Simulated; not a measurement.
## GaN (P6_3mc):V_N, thermodynamic levels from a 72-atom cell

Wanted: the transition levels of a vacancy in GaN (P6_3mc), from a cell of 72 host atoms with 1 N taken out.

Main program and level: unnamed code; place-levels on r2SCAN runs: charge-transition levels and formation energies with image-charge correction and potential alignment at the atomic sites.

**What experiment says.**

“Thermoelectric Properties of GaN with Carrier Concentration Modulation: An Experimental and Theoretical Investigation” (2020, arxiv:2008.11387) quotes from earlier work for GaN, wurtzite (bulk crystal): band gap (direct gap at Gamma, literature experimental value) 3.4 eV [Rounded literature gap quoted in passing in the theory part; sample, method and …].

**1. The structure**

The cell holds 71 atoms: 36 Ga and 35 N. Its edges and angles: a = 9.549 Å, b = 9.549 Å, c = 10.367 Å, α = 90.0°, β = 90.0°, γ = 120.0°. It derives from GaN (space group P6_3mc). Nearest the centre at fractional (0.556, 0.444, 0.438): Ga57 at 1.95 Å, Ga26 at 1.95 Å, Ga34 at 1.95 Å, Ga33 at 1.95 Å, N32 at 3.18 Å, N63 at 3.18 Å, N39 at 3.18 Å, N28 at 3.18 Å.

As a file:

```xyz
71
Lattice="9.5493 0.0000 0.0000 -4.7746 8.2699 0.0000 0.0000 0.0000 10.3672" Properties=species:S:1:pos:R:3 pbc="T T T"
Ga    1.5915    0.9189    2.5872
Ga    0.0000    1.8378    5.1790
N     1.5915    0.9189    4.5403
N     0.0000    1.8378    1.9485
Ga    1.5915    0.9189    7.7707
Ga    0.0000    1.8378   10.3625
N     1.5915    0.9189    9.7238
N     0.0000    1.8378    7.1320
Ga    0.0000    3.6755    2.5872
Ga   -1.5915    4.5944    5.1790
N     0.0000    3.6755    4.5403
N    -1.5915    4.5944    1.9485
Ga    0.0000    3.6755    7.7707
Ga   -1.5915    4.5944   10.3625
N     0.0000    3.6755    9.7238
N    -1.5915    4.5944    7.1320
Ga   -1.5915    6.4321    2.5872
Ga   -3.1831    7.3510    5.1790
N    -1.5915    6.4321    4.5403
N    -3.1831    7.3510    1.9485
Ga   -1.5915    6.4321    7.7707
Ga   -3.1831    7.3510   10.3625
N    -1.5915    6.4321    9.7238
N    -3.1831    7.3510    7.1320
Ga    4.7746    0.9189    2.5872
Ga    3.1831    1.8378    5.1790
N     4.7746    0.9189    4.5403
N     3.1831    1.8378    1.9485
Ga    4.7746    0.9189    7.7707
Ga    3.1831    1.8378   10.3625
N     4.7746    0.9189    9.7238
N     3.1831    1.8378    7.1320
Ga    3.1831    3.6755    2.5872
Ga    1.5915    4.5944    5.1790
N     1.5915    4.5944    1.9485
Ga    3.1831    3.6755    7.7707
Ga    1.5915    4.5944   10.3625
N     3.1831    3.6755    9.7238
N     1.5915    4.5944    7.1320
Ga    1.5915    6.4321    2.5872
Ga    0.0000    7.3510    5.1790
N     1.5915    6.4321    4.5403
N     0.0000    7.3510    1.9485
Ga    1.5915    6.4321    7.7707
Ga    0.0000    7.3510   10.3625
N     1.5915    6.4321    9.7238
N     0.0000    7.3510    7.1320
Ga    7.9577    0.9189    2.5872
Ga    6.3662    1.8378    5.1790
N     7.9577    0.9189    4.5403
N     6.3662    1.8378    1.9485
Ga    7.9577    0.9189    7.7707
Ga    6.3662    1.8378   10.3625
N     7.9577    0.9189    9.7238
N     6.3662    1.8378    7.1320
Ga    6.3662    3.6755    2.5872
Ga    4.7746    4.5944    5.1790
N     6.3662    3.6755    4.5403
N     4.7746    4.5944    1.9485
Ga    6.3662    3.6755    7.7707
Ga    4.7746    4.5944   10.3625
N     6.3662    3.6755    9.7238
N     4.7746    4.5944    7.1320
Ga    4.7746    6.4321    2.5872
Ga    3.1831    7.3510    5.1790
N     4.7746    6.4321    4.5403
N     3.1831    7.3510    1.9485
Ga    4.7746    6.4321    7.7707
Ga    3.1831    7.3510   10.3625
N     4.7746    6.4321    9.7238
N     3.1831    7.3510    7.1320
```

The host's dielectric constants go in as inputs: (5.84, 5.84, 6.02) for the electrons alone, (10.10, 10.10, 11.18) with the ions, computed on the host (DFPT, PBEsol).

The cell's shortest repeat is 9.5 Å.

**2. Charge states**

Levels follow from differences of total energies between charge states, each relaxed by itself.

Each atom starts 0.05 Å or so off its site in a random direction: a symmetric start keeps its symmetry, and would miss off-centre moves and Jahn–Teller distortions. Forces are taken at one point at (¼, ¼, ¼). The cell holds 1 electron more than the neutral one, with a uniform background that keeps it neutral on the whole.

One state's input; the others differ in charge, spin, start and seed, and in occupations where the table says so.

Contents of qm1.relax/input.yaml:

```yaml
crystal:
  lattice:
    - [3.18308641, 0.0, 0.0]
    - [-1.5915432, 2.75663369, 0.0]
    - [0.0, 0.0, 5.18358056]
  atoms:
    - { symbol: Ga, position: [0.666667, 0.333333, 0.499108] }
    - { symbol: Ga, position: [0.333333, 0.666667, 0.999108] }
    - { symbol: "N", position: [0.666667, 0.333333, 0.875892] }
    - { symbol: "N", position: [0.333333, 0.666667, 0.375892] }
  supercell: [3, 3, 2]
  defects: [{ vacancy: 34 }]
total_charge: -1
basis:
  ecutwfc: 500
  xc_grid: 2
hamiltonian:
  xc: r2scan
kpoints:
  mp_grid: { grid: [1, 1, 1], shift: [0.25, 0.25, 0.25] }
scf:
  occupations: { method: fixed }
  max_iter: 60
output:
  forces: true
  charged_corrections:
    epsilon: [5.84, 5.84, 6.02]
    static_epsilon: [10.1, 10.1, 11.18]
    defect_position: [0.555556, 0.444444, 0.437946]
relax:
  f_tol: 0.02
  max_steps: 60
  random_displacement: { amplitude: 0.05, seed: 2137 }
checkpoint:
  write: "../qm1.relax.run"
  compress: false
  write_wavefunctions: true
  write_every: 100000
```

Started as:

```console
$ dft run input.yaml --threads 32 --pin off --max-ram 84787MiB --backend cuda --events-out ev --progress --plain --runs-dir out --max-vram 78GiB
```

The relaxed structure is kept and the sampling changed to a 2×2×2 shifted mesh.

The run of this state that the levels use, under r2SCAN:

Contents of qm1.semi/input.yaml:

```yaml
crystal:
  checkpoint: "../qm1.relax.run"
  host: checkpoint
total_charge: -1
basis:
  ecutwfc: 500
  xc_grid: 2
hamiltonian:
  xc: r2scan
kpoints:
  mp_grid: { grid: [2, 2, 2], shift: [0.5, 0.5, 0.5] }
scf:
  occupations: { method: fixed }
  max_iter: 60
output:
  forces: true
  charged_corrections:
    epsilon: [5.84, 5.84, 6.02]
    static_epsilon: [10.1, 10.1, 11.18]
    defect_position: [0.555556, 0.444444, 0.437946]
  eigenvalues: true
  eigenstates: { localisation: true }
checkpoint:
  read: "../qm1.relax.run"
  write: "../qm1.semi.run"
  compress: false
  write_wavefunctions: false
  write_every: 100000
```

Relaxations under r2SCAN at one point at (¼, ¼, ¼); times on 1 × NVIDIA GB200 with 32 threads of Arm Neoverse V2, shared host:

| charge | moment (μB) | occupations | outcome | steps | largest displacement against the far atoms (Å) | time |
| --- | --- | --- | --- | --- | --- | --- |
| −1 | 0 | fixed | converged | 7 | 0.30 | 6.8 s |
| 0 | 1 | fixed | converged | 8 | 0.14 | 11 s |
| +1 | 0 | fixed | converged | 6 | 0.03 | 5.8 s |
| +2 | 1 | fixed | converged | 6 | 0.26 | 8.7 s |
| +3 | 0 | fixed | converged | 10 | 0.45 | 8.3 s |

Single points under r2SCAN at a 2×2×2 shifted mesh; times on 1 × NVIDIA GB200 with 32 threads of Arm Neoverse V2, shared host:

| charge | moment (μB) | occupations | outcome | time |
| --- | --- | --- | --- | --- |
| −1 | 0 | fixed | converged | 3.1 s |
| 0 | 1 | fixed | converged | 8.4 s |
| +1 | 0 | fixed | converged | 3.1 s |
| +2 | 1 | fixed | converged | 8.1 s |
| +3 | 0 | fixed | converged | 3.1 s |

Relaxations under HSE06 at one point at (¼, ¼, ¼); times on 1 × NVIDIA GB200 with 32 threads of Arm Neoverse V2, shared host:

| charge | moment (μB) | occupations | outcome | steps | largest displacement against the far atoms (Å) | time |
| --- | --- | --- | --- | --- | --- | --- |
| −1 | 0 | fixed | converged | 3 | 0.30 | 13 s |
| 0 | 1 | fixed | converged | 3 | 0.14 | 26 s |
| +1 | 0 | fixed | converged | 3 | 0.04 | 14 s |
| +2 | 1 | fixed | converged | 3 | 0.28 | 28 s |
| +3 | 0 | fixed | converged | 3 | 0.47 | 14 s |

Distances (Å) from the ideal centre to the nearest atoms after relaxation with HSE06:

| charge | moment (μB) | 1. | 2. | 3. | 4. | 5. | 6. |
| --- | --- | --- | --- | --- | --- | --- | --- |
| −1 | 0 | Ga 1.77 | Ga 1.82 | Ga 1.84 | Ga 1.84 | N 3.03 | N 3.08 |
| 0 | 1 | Ga 1.86 | Ga 1.88 | Ga 1.89 | Ga 1.91 | N 3.10 | N 3.10 |
| +1 | 0 | Ga 1.95 | Ga 1.97 | Ga 1.98 | Ga 2.00 | N 3.16 | N 3.16 |
| +2 | 1 | Ga 2.13 | Ga 2.14 | Ga 2.15 | Ga 2.23 | N 3.17 | N 3.17 |
| +3 | 0 | Ga 2.33 | Ga 2.33 | Ga 2.33 | Ga 2.43 | N 3.17 | N 3.17 |

**3. Placing the levels, r2SCAN**

A charged cell interacts with its images and the background, and its potential has another zero than the host's. place-levels removes the first by a point-charge model, screened by the static dielectric constant since the ions have relaxed around the charge, and the second by comparing potentials at atoms far from the defect.

The host is a run of the defect-free crystal in the same cutoffs, grids and k-points, so that basis and sampling errors cancel in part in the differences. The host is run in a cell of 4 atoms on a matching mesh. Its band edges are searched through the zone by a band path, so the gap is smaller than, or equal to, that on the mesh. Chemical potentials are energies per atom of N (N2 molecule), run with the same functional and cutoff.

Contents of levels.semi.yaml:

```yaml
host:
  run: host.semi.run
states: [qm1.semi.run, q0_M1.semi.run, qp1.semi.run, qp2_M1.semi.run, qp3.semi.run]
geometry_from:
  qm1.semi.run: qm1.relax.run
  q0_M1.semi.run: q0_M1.relax.run
  qp1.semi.run: qp1.relax.run
  qp2_M1.semi.run: qp2_M1.relax.run
  qp3.semi.run: qp3.relax.run
  host.semi.run: host.relax.run
chemical_potentials:
  "N":
    energy: -384.812052
    dataset: "<sha256 of the dataset>"
```

Started as:

```console
$ dft place-levels levels.semi.yaml -- --threads 32 --pin off --max-ram 84787MiB
```

Numbers of over 12 decimals in the logs are rounded to 6 here.

The log of the run:

```text
[... repeated set-up lines and file paths are left out, and long positions are rounded to six places ...]
(+3/+2) 0.236 eV beneath the valence edge, in the valence band
(+2/+1) 0.175 eV beneath the valence edge, in the valence band
(+1/0) 2.446 eV above the valence edge, in the conduction band
(0/-1) 2.667 eV above the valence edge, in the conduction band
formation energy of charge +3: +2.274 eV with the Fermi level at the valence edge
formation energy of charge +2: +2.038 eV with the Fermi level at the valence edge
formation energy of charge +1: +1.863 eV with the Fermi level at the valence edge
formation energy of charge 0: +4.309 eV with the Fermi level at the valence edge
formation energy of charge -1: +6.976 eV with the Fermi level at the valence edge
  edges by r2scan, gap 2.351 eV; the host is sampled to repeats of 19.10 Å
  the defect's cells are sampled to repeats of 19.10 Å, like sampling
  charge +3: -149991.3410 eV with its correction of +1.305 eV, at epsilon [10.1, 10.1, 11.18], aligned at sites: -0.1949 eV, mean over 33 atomic sites at or beyond 4.77 Å from the defect at [0.5556, 0.4444, 0.4379], with -0.009809 for the charge's moments and [...]
  charge +2: -149982.0905 eV with its correction of +0.516 eV, at epsilon [10.1, 10.1, 11.18], aligned at sites: -0.1620 eV, mean over 33 atomic sites at or beyond 4.77 Å from the defect at [0.5556, 0.4444, 0.4379], with -0.005060 for the charge's moments and [...]
  charge +1: -149972.7796 eV with its correction of +0.087 eV, at epsilon [10.1, 10.1, 11.18], aligned at sites: -0.1234 eV, mean over 33 atomic sites at or beyond 4.77 Å from the defect at [0.5556, 0.4444, 0.4379], with +0.000000 for the charge's moments and [...]
  charge 0: +0.000 eV for its dipole among its images, +0.000 omitted
  charge -1: -149948.6947 eV with its correction of +0.291 eV, at epsilon [10.1, 10.1, 11.18], aligned at sites: -0.0813 eV, mean over 33 atomic sites at or beyond 4.77 Å from the defect at [0.5556, 0.4444, 0.4379], with -0.001343 for the charge's moments and [...]
  of states[4] (qp3.semi.run): how wide its charge is, is not read beside other atoms or cores, and a band state would take no correction. [...]
  of states[3] (qp2_M1.semi.run): how wide its charge is, is not read beside other atoms or cores, and a band state would take no correction. [...]
  of states[2] (qp1.semi.run): how wide its charge is, is not read beside other atoms or cores, and a band state would take no correction. [...]
  of states[1] (q0_M1.semi.run): its displacements don't fall off away from the defect: farther atoms stand 0.017 Å off the host's places. [...]
  of states[0] (qm1.semi.run): how wide its charge is, is not read beside other atoms or cores, and a band state would take no correction. [...]
```

The job ended after 0.28 s (32 threads of Arm Neoverse V2, shared host).

Levels between the charges placed, in eV above the valence top:

|  | gap (eV) | (+3/+2) | (+2/+1) | (+1/0) | (0/−1) |
| --- | --- | --- | --- | --- | --- |
| r2SCAN | 2.35 | -0.24 | -0.18 | 2.45 | 2.67 |

Corrections by state:

| charge | moment (μB) | image terms and alignment (eV) | band filling (eV) | ε used | over the lowest of its charge, as the program ranks them, band filling apart (eV) |
| --- | --- | --- | --- | --- | --- |
| +3 | 0.0 | 1.305 | - | principal values (10.10, 10.10, 11.18) | 0.000 |
| +2 | 1.0 | 0.516 | - | principal values (10.10, 10.10, 11.18) | 0.000 |
| +1 | 0.0 | 0.087 | - | principal values (10.10, 10.10, 11.18) | 0.000 |
| 0 | 1.0 | 0.000 | - | - | 0.000 |
| −1 | 0.0 | 0.291 | - | principal values (10.10, 10.10, 11.18) | 0.000 |

From the program's caveats on the states, each cut to its opening words:

- charge +3, +2 (1 μB), +1, −1: how wide its charge is, is not read beside other atoms or cores, and a band state would take no correction
- charge +3: its alignment with the host at atomic sites is doubtful: the mean over the far sites moves by -0.1228 eV from their farther parts to their nearer, more than [...]
- charge +3: its displacements don't fall off away from the defect: farther atoms stand 0.012 Å off the host's places
- charge +2 (1 μB): its alignment with the host at atomic sites is doubtful: the mean over the far sites moves by -0.0769 eV from their farther parts to their nearer, more than [...]
- charge +2 (1 μB), 0 (1 μB): flagged: stability check not made
- charge 0 (1 μB): its displacements don't fall off away from the defect: farther atoms stand 0.017 Å off the host's places
- charge −1: its displacements don't fall off away from the defect: farther atoms stand 0.031 Å off the host's places

The host's formation energy from the elements is -0.655 eV per atom; it sets how far the chemical potentials can move.

Formation energies (eV), Ga-rich (Δμ(Ga) = 0.00 eV, Δμ(N) = -1.31 eV):

| charge | Fermi level at the valence top | at the conduction bottom |
| --- | --- | --- |
| +3 | 0.96 | 8.02 |
| +2 | 0.73 | 5.43 |
| +1 | 0.55 | 2.91 |
| 0 | 3.00 | 3.00 |
| −1 | 5.67 | 3.32 |

Formation energies (eV), N-rich (Δμ(N) = 0.00 eV, Δμ(Ga) = -1.31 eV):

| charge | Fermi level at the valence top | at the conduction bottom |
| --- | --- | --- |
| +3 | 2.27 | 9.33 |
| +2 | 2.04 | 6.74 |
| +1 | 1.86 | 4.21 |
| 0 | 4.31 | 4.31 |
| −1 | 6.98 | 4.62 |

**4. What a wrong or other choice does**

The levels are placed again with one choice changed, to see how much they rest on it.

levels.semi.try.yaml is levels.semi.yaml with these lines changed:

```diff
+epsilon: 500.0
+static_epsilon: 500.0
```

Started as:

```console
$ dft place-levels levels.semi.try.yaml -- --threads 32 --pin off --max-ram 84787MiB
```

The log of the run:

```text
(+3/+2) 0.430 eV above the valence edge, 1.921 eV under the conduction edge; not on the lower envelope
[...]
(+1/0) 2.579 eV above the valence edge, in the conduction band; not on the lower envelope
(0/-1) 2.536 eV above the valence edge, in the conduction band; not on the lower envelope
[...]
(+1/-1) 2.558 eV above the valence edge, in the conduction band: charges between them are lowest nowhere
formation energy of charge +3: +1.075 eV with the Fermi level at the valence edge
formation energy of charge +2: +1.505 eV with the Fermi level at the valence edge
formation energy of charge +1: +1.729 eV with the Fermi level at the valence edge
formation energy of charge 0: +4.309 eV with the Fermi level at the valence edge
formation energy of charge -1: +6.845 eV with the Fermi level at the valence edge
  edges by r2scan, gap 2.351 eV; the host is sampled to repeats of 19.10 Å
[... the lines on each state left out ...]
```

Wall time 0.26 s (32 threads of Arm Neoverse V2, shared host).

The change: a very large dielectric constant, which removes the point-charge term and changes the alignment.

Levels in eV above the valence top; the changed ones are not the defect's:

|  | gap (eV) | (+3/+2) | (+2/+1) | (+1/0) | (0/−1) |
| --- | --- | --- | --- | --- | --- |
| changed | 2.35 | 0.43 | 0.22 | 2.58 | 2.54 |
| as set up | 2.35 | -0.24 | -0.18 | 2.45 | 2.67 |

The largest shift is 0.67 eV.

**5. Placing the levels, HSE06**

Exact exchange opens the gap and lessens the self-interaction that spreads bound carriers; this run is a single point that starts from the saved hybrid relaxation.

Contents of qm1.hyb/input.yaml:

```yaml
crystal:
  checkpoint: "../qm1.hrelax.run"
  host: checkpoint
total_charge: -1
basis:
  ecutwfc: 420
  xc_grid: 2
hamiltonian:
  xc: hse06
kpoints:
  mp_grid: { grid: [1, 1, 1], shift: [0.25, 0.25, 0.25] }
scf:
  occupations: { method: fixed }
  max_iter: 60
output:
  forces: true
  charged_corrections:
    epsilon: [5.84, 5.84, 6.02]
    static_epsilon: [10.1, 10.1, 11.18]
    defect_position: [0.555556, 0.444444, 0.437946]
  eigenvalues: true
  eigenstates: { localisation: true }
checkpoint:
  read: "../qm1.hrelax.run"
  write: "../qm1.hyb.run"
  compress: false
  write_wavefunctions: false
  write_every: 100000
```

Elapsed: 7.4 s, on 1 × NVIDIA GB200 with 32 threads; peak memory 2.5 GiB.

Contents of levels.hyb.yaml:

```yaml
host:
  run: host.hyb.run
  levels_from: { run: edges.hyb.run }
states: [qm1.hyb.run, q0_M1.hyb.run, qp1.hyb.run, qp2_M1.hyb.run, qp3.hyb.run]
geometry_from:
  qm1.hyb.run: qm1.hrelax.run
  q0_M1.hyb.run: q0_M1.hrelax.run
  qp1.hyb.run: qp1.hrelax.run
  qp2_M1.hyb.run: qp2_M1.hrelax.run
  qp3.hyb.run: qp3.hrelax.run
  host.hyb.run: host.hrelax.run
chemical_potentials:
  "N":
    energy: -383.842267
    dataset: "<sha256 of the dataset>"
```

Started as:

```console
$ dft place-levels levels.hyb.yaml -- --threads 32 --pin off --max-ram 84787MiB
```

The log of the run:

```text
Error: host: the mesh that the exchange of the run that gives the edges (the host's, or that of levels_from where one is named) is summed over does not fold onto the defect's, so that its edges are of another exchange supercell than the defect's energies are [...]
```

It took 0.21 s on 32 threads.

The input was rejected at the start.

The program's message: “Error: host: the mesh that the exchange of the run that gives the edges (the host's, or that of levels_from where one is named) is summed over does not fold onto the defect's, so that its edges are of …”

[end of part 1 of 2]

[Logs are printed without paths, hosts, clocks, repeated set-up lines and the standing remarks that a program may print on its own settings, such as how far it seeks lower states.]

[Hosts, paths, dates, database ids (printed as entryN), source tags and the programs' standing remarks are cut or masked in the printed files.]

[Where a table of states has a column of steps, it counts the stored structures, which are thinned; the runs took as many ionic steps or more.]

[A defect's name tells the site on which it was built; relaxed atoms can leave that site.]

[For some hosts the program warned that the k-mesh of the response run may be too coarse for force constants and the static dielectric constant; such warnings are not shown here.]
